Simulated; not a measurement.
# Si_Mg (site 2) (+1) in a 80-atom cell of CaMg3Si4O12 (C2), part 2 of 2

One charge state (+1) of a antisite in CaMg3Si4O12 (C2), run in a cell of 80 host atoms with 1 Mg taken out and 1 Si put in.

Plane-wave PAW DFT, PBEsol; relaxation and single points of a defect supercell at fixed charge in a uniform background.

So far: Starting point; Geometry, PBEsol.

### 2. Geometry, PBEsol (continued)

Level of this step: plane-wave PAW DFT, PBEsol; relaxation of all atoms of a defect supercell at fixed charge in a uniform background.

The steps of the relaxation:

```
step  energy less that of the first step (eV)  largest force component (eV/Å)
   1                                   0.0000                          6.0350
   2                                  -2.0964                          3.6545
   3                                  -3.5755                          1.1989
   4                                  -3.7443                          0.3117
   5                                  -3.7717                          0.0755
   6                                  -3.7746                          0.0287
   7                                  -3.7750                          0.0070
```

The atoms that moved most (Å, from the sites as typed, ahead of the random displacement, the mean shift of all atoms taken out):

```
atom      dx      dy      dz  length
 O55  -0.015   0.023  -0.172   0.174
 O50   0.015   0.023   0.172   0.174
Mg12   0.000   0.163   0.000   0.163
 O43   0.089  -0.117  -0.064   0.161
 O46  -0.089  -0.118   0.062   0.160
Si13   0.000   0.152   0.000   0.152
 O76  -0.006   0.081  -0.071   0.107
 O80   0.005   0.078   0.070   0.105
```

The largest force component ends at 0.0070 eV/Å, within the tolerance of 0.02 eV/Å. The energy fell by 3.77 eV, counted from the randomly displaced start.

Neighbours of Si13 at the end:

```
atom  distance (Å)
 O46         1.757
 O43         1.757
 O55         1.871
 O50         1.872
 Mg6         2.993
 Mg7         2.993
Si30         3.082
Si27         3.082
Mg12         3.136
Si21         3.137
Si17         3.137
```

### 3. Levels and charges at this geometry

The relaxed structure is kept and the sampling changed to a 2×2×2 shifted mesh. This run also reports how far each state near the gap is spread, and the spin density at the nuclei.

The sampling is now a 2×2×2 shifted mesh.

Input file qp1_M1.point/input.yaml:

```yaml
crystal:
  checkpoint: "../qp1_M1.relax.run"
  host: checkpoint
total_charge: 1
basis:
  ecutwfc: 420
  xc_grid: 2
hamiltonian:
  xc: pbesol
kpoints:
  mp_grid: { grid: [2, 2, 2], shift: [0.5, 0.5, 0.5] }
magnetization:
  spin_polarized: true
  initial_magnetization: 1
  spin_locking: { lock_magnetization: hard }
scf:
  occupations: { method: fermi_dirac, width: 0.01 }
  max_iter: 60
output:
  forces: true
  eigenvalues: true
  charged_corrections:
    epsilon: [[2.95, 0.0, 0.03], [0.0, 2.96, 0.0], [0.03, 0.0, 3.03]]
    static_epsilon: [[8.32, 0.0, -0.49], [0.0, 8.02, 0.0], [-0.49, 0.0, 7.21]]
    defect_position: [0.372296, 0.627704, 0.372296]
  eigenstates: { localisation: true }
  populations: true
  efg: {}
checkpoint:
  read: "../qp1_M1.relax.run"
  write: "../qp1_M1.point.run"
  compress: false
  write_wavefunctions: false
  write_every: 100000
```

Started as:

```bash
$ dft run input.yaml --threads 4 --pin off --max-ram 7536MiB --backend cpu --events-out ev --progress --plain --runs-dir out
```

Numbers of over 12 decimals in the logs are rounded to 6 here.

The log of the run:

```text
[...]
crystal.checkpoint: the structure is that of <dir>, a `relax` run, at its step 7: its result, under pbesol at a charge of 1 e; 80 atoms read, 0 with a starting moment; crystal.structure_sha256 for this input is
[...]
Crystal: 80 atoms, lattice volume = 867.851 Å³
Basis set: ecut = 420 eV, 16945 PW (Γ), exchange–correlation on 144×144×180 points (8 copies of the dense FFT grid, shifted against one another)
Bands: 333, of which v1, the nominal top of the filled ones, is band 253 counted from 1 (252 counted from 0)
Symmetry: 1 space group operations
[...]
k-points: 4 of 8 (time reversal used)
[...]
Stability of the state it starts from, as read at its close in the collinear treatment: not read negative (Ritz values of 1 − χ₀K, real part plus size of imaginary part, from 1.0 to 1.3, by its mixing steps under no symmetry); [...]
Starting moments: Σ|m| = 1 μB on 80 of 80 sites; this step starts from the density that it was given
[...]
iter 1 solved again at ethr=3.44e-7 eV; its pass at ethr=3.10e-3 eV (dr2=1.74e-3 eV) is discarded
[...]
SCF iter   6: F=-65809.887456 eV  HF=-65809.887456 eV  |F-HF|=1.64e-9  |Δ(HF+E_count)|=  3.35e-10  Δρ=4.41e-7 (↑4.41e-7 ↓4.33e-7)  dr2=4.91e-9  dr2_m=3.06e-10  M=1.000 μB ∫|m|=1.041 μB  ethr=1.98e-11  ⟨swp⟩=3.2  Hψ=6340  notcnv=0
SCF 1 converged in 6 iterations: F = -65809.887456 eV  dr2 = 4.91e-9
[...]
SCF converged after 6 iterations
[...]
Magnetization: 1.0000 μB (253.0000 up, 252.0000 down)
Absolute magnetization: 1.0424 μB (∫|ρ↑−ρ↓|, with the PAW one-centre terms)
[...]
Per-site moments (μB) at R_I (Å): [(3.112144724635869e-5, 0.938790), (0.000138342, 0.936557), (0.000137937, 0.936260), [... 77 left out ...]
Free energy (F): -65809.887456 eV
[...]
Internal energy: -65809.887456 eV  (E = F + TS)
E sigma→0 (E₀):  -65809.887456 eV
Fermi energy:    8.841004 (↑ 9.590481, ↓ 7.629891) eV
[...]
--- Forces (eV/Å), atoms counted from 1 ---
  atom   1  Ca     0.00235415     0.00037340     0.00134233
  atom   2  Ca     0.00150557     0.00041431    -0.00458394
  [... 3 atoms left out ...]
  atom   6  Mg    -0.00326023    -0.00246460     0.00282451
  atom   7  Mg     0.00236730    -0.00062894    -0.00274683
  [... 5 atoms left out ...]
  atom  13  Si    -0.00462872    -0.02400339    -0.00269626
  [... 3 atoms left out ...]
  atom  17  Si     0.00258263     0.01128341     0.01109595
  [... 25 atoms left out ...]
  atom  43  O     -0.00396121     0.01111802     0.00302080
  [... 2 atoms left out ...]
  atom  46  O      0.00610957     0.01622948     0.00848655
  [... 3 atoms left out ...]
  atom  50  O     -0.00477354     0.00170171    -0.02015910
  [... 4 atoms left out ...]
  atom  55  O      0.00496116     0.00521037     0.01514946
  [... 17 atoms left out ...]
  atom  73  O      0.00414544    -0.00243161     0.00458205
  [... 3 atoms left out ...]
  atom  77  O      0.00012233    -0.00864222     0.00383712
  [... 3 atoms left out ...]
  max |Σ_I F_I| component: 8.90e-5 eV/Å
--- PAW observables at the nuclei: V_zz in 10²¹ V/m², potentials from the cell's mean, atoms counted from 1 ---
  [... 10 lines on atoms farther from the defect left out ...]
  atom   6  Mg V_zz =    +0.675227   η = 0.5006   by run symmetry: allowed
            electrostatic potential = -1102.817589 V   contact ρ = 7761.427212 e/Å³   contact ρ_s (e/Å³): all electrons +0.011308, valence +0.011129
  atom   7  Mg V_zz =    +0.676208   η = 0.5161   by run symmetry: allowed
[...]
atom  13  Si V_zz =    -3.876403   η = 0.6406   by run symmetry: allowed
[...]
atom  17  Si V_zz =    -3.206899   η = 0.2012   by run symmetry: allowed
[...]
atom  43  O  V_zz =    +7.344274   η = 0.5855   by run symmetry: allowed
[...]
atom  46  O  V_zz =    +7.340107   η = 0.5868   by run symmetry: allowed
[...]
atom  50  O  V_zz =    +8.173039   η = 0.6221   by run symmetry: allowed
[...]
atom  55  O  V_zz =    +8.170125   η = 0.6221   by run symmetry: allowed
[...]
atom  73  O  V_zz =    +7.792107   η = 0.6018   by run symmetry: allowed
[...]
atom  77  O  V_zz =    +7.790499   η = 0.6019   by run symmetry: allowed
[...]
F Makov-Payne    = n/a  (the rows are of the electrons' constant alone; dft place-levels tells what screens the charge)
[...]
--- Band table (eV; the first three rows and the last of 8) ---
[...]
[... further k-points left out ...]
--- Löwdin populations: 80 sites ---
  site symbol       q [e]    m [muB]
     0     Ca      8.2400     0.0022
     1     Ca      8.2392     0.0017
  [... 3 atoms left out ...]
     5     Mg      8.3928     0.0046
     6     Mg      8.3928     0.0046
  [... 5 atoms left out ...]
    12     Si      2.7736     0.6606
  [... 3 atoms left out ...]
    16     Si      2.3627     0.0032
  [... 25 atoms left out ...]
    42      O      6.8497     0.0164
  [... 2 atoms left out ...]
    45      O      6.8496     0.0165
  [... 3 atoms left out ...]
    49      O      6.8160     0.0966
  [... 4 atoms left out ...]
    54      O      6.8161     0.0966
  [... 17 atoms left out ...]
    72      O      6.8009     0.0055
  [... 3 atoms left out ...]
    76      O      6.8010     0.0054
  [... 3 atoms left out ...]
  spilling = 0.011616 (of n_electrons = 505.000000)
```

Wall time 3.7 min (4 threads of Arm Neoverse V1, shared host); peak memory 5.6 GiB; 14 min of CPU time.

Under PBEsol at a 2×2×2 shifted mesh the largest force component on this structure is 0.02 eV/Å.

From eigenstates.tsv, first k-point; energies on the run's zero. The participation number counts the atoms that a state is spread over, of 80; bands count from 0.

```
spin  band  energy (eV)  occupation  participation  largest share on  share
down   246        5.518        1.00           14.5               O58   0.20
down   247        5.542        1.00           18.2               O57   0.13
down   248        5.571        1.00           14.0               O63   0.15
down   249        5.633        1.00           15.6               O53   0.13
down   250        5.660        1.00           16.7               O58   0.14
down   251        5.710        1.00            8.3               O61   0.22
down   252        9.534        0.00            4.4              Si13   0.44
down   253       11.119        0.00           54.2              Mg15   0.05
down   254       12.210        0.00           34.9              Mg16   0.10
down   255       12.375        0.00           22.5              Mg15   0.15
down   256       12.558        0.00           42.9              Si13   0.08
  up   247        5.538        1.00           18.2               O57   0.13
  up   248        5.566        1.00           13.8               O63   0.15
  up   249        5.632        1.00           16.1               O53   0.12
  up   250        5.657        1.00           16.9               O58   0.14
  up   251        5.708        1.00            8.3               O61   0.22
  up   252        8.120        1.00            3.7              Si13   0.48
  up   253       11.031        0.00           60.1              Mg15   0.05
  up   254       11.869        0.00            7.7              Si13   0.33
  up   255       12.333        0.00           26.9              Mg14   0.11
  up   256       12.376        0.00           22.4              Mg15   0.16
  up   257       12.578        0.00           40.0               O50   0.06
```

Under PBEsol at the first k-point of a 2×2×2 shifted mesh, the highest filled state is spin up, spread over 4 of 80 atoms, and the lowest empty one, 1.41 eV above it, is spin down, spread over 4 of 80 atoms.

Löwdin populations of the atoms near the centre, and their excess over far atoms of the same element, which can also hold differences between inequivalent host sites (the log counts sites from 0):

```
atom  distance from the centre (Å)  electrons  excess
Si13                          0.15      2.774   0.383
 O50                          1.86      6.816  -0.157
 O46                          1.86      6.850  -0.123
 O43                          1.87      6.850  -0.123
 O55                          1.87      6.816  -0.157
 O77                          3.02      6.801  -0.172
 O73                          3.02      6.801  -0.172
 Mg6                          3.06      8.393   0.008
```

The largest moments in the atoms' spheres: Si13 0.15, O50 0.08, O55 0.08, O46 0.02, O43 0.02, O69 0.01 μB.

Isotropic hyperfine couplings from the contact spin densities (Fermi contact term with core polarisation, no dipolar part), the largest:

```
atom  isotope  distance from the centre (Å)  contact spin density (e/Å³)  A (MHz)
Si13     29Si                          0.15                         13.2  -1739.3
 O55      17O                          1.87                         1.07    -96.0
 O50      17O                          1.86                         1.07    -96.0
 O46      17O                          1.86                        0.293    -26.3
 O43      17O                          1.87                        0.293    -26.3
 O69      17O                          3.07                        0.129    -11.6
 O65      17O                          3.07                        0.129    -11.6
 O73      17O                          3.02                       0.0608     -5.5
 O77      17O                          3.02                       0.0605     -5.4
 O37      17O                          4.28                       0.0270     -2.4
```

From the caveats of place-levels on the PBEsol run of this state at a 2×2×2 shifted mesh, each cut to its opening words:

- charge +1 (1 μB): it parts from the run at its places by a charge that spreads by about 1.4 Å along one vector (1.3 Å or more is wide), by the spins about the atoms, where the [...]
- charge +1 (1 μB): its displacements don't fall off away from the defect: farther atoms stand 0.047 Å off the host's places

### 4. Summary of results

| Item | Value |
| --- | --- |
| charge | +1 |
| total moment | 1.00 μB, locked in the input |
| energy gained in the first finished relaxation of this state as set up | 3.77 eV, from the randomly displaced start |
| largest displacement from the ideal sites | 0.17 Å |
| neighbours of Si13 | O 1.76, O 1.76, O 1.87, O 1.87, Mg 2.99, Mg 2.99 Å |
| move of Si13 off its site | 0.15 Å |
| highest filled state at the first k-point | spin up, spread over 4 of 80 atoms |
| lowest empty state at the first k-point | 1.41 eV above it, spin down, spread over 4 of 80 atoms |
| largest contact hyperfine coupling | -1739 MHz (29Si, Si13) |

What this shows: At charge +1 the cell relaxes by 3.77 eV from its start (a figure that depends in part on that start) in its first finished relaxation; after the last one (PBEsol) atoms stand up to 0.17 Å from the ideal sites; at the first k-point the highest filled state is spread over 4 of 80 atoms and the lowest empty one lies 1.41 eV above it. place-levels (PBEsol) holds charge +1 at 1 μB, and puts (+2/+1) at 2.61 eV and (+1/0) at 2.66 eV above the valence top, with a gap of 4.79 eV. The energy fell by 3.775 eV from the randomly displaced start; against the sites as typed, O55 ends farthest off, by 0.17 Å, once the mean shift is taken out. Against a neutral run at the same places, place-levels reads the difference in charge as wide (1.40 Å where it is widest against the cell, wide from 1.25 Å); the carrier so read can be that of either run. Limits: PBEsol makes the gap too small and tends to spread out bound carriers.

[Logs are printed without paths, hosts, clocks, repeated set-up lines and the standing remarks that a program may print on its own settings, such as how far it seeks lower states.]

[Hosts, paths, dates, database ids (printed as entryN), source tags and the programs' standing remarks are cut or masked in the printed files.]

[A defect's name tells the site on which it was built; relaxed atoms can leave that site.]

[For some hosts the program warned that the k-mesh of the response run may be too coarse for force constants and the static dielectric constant; such warnings are not shown here.]
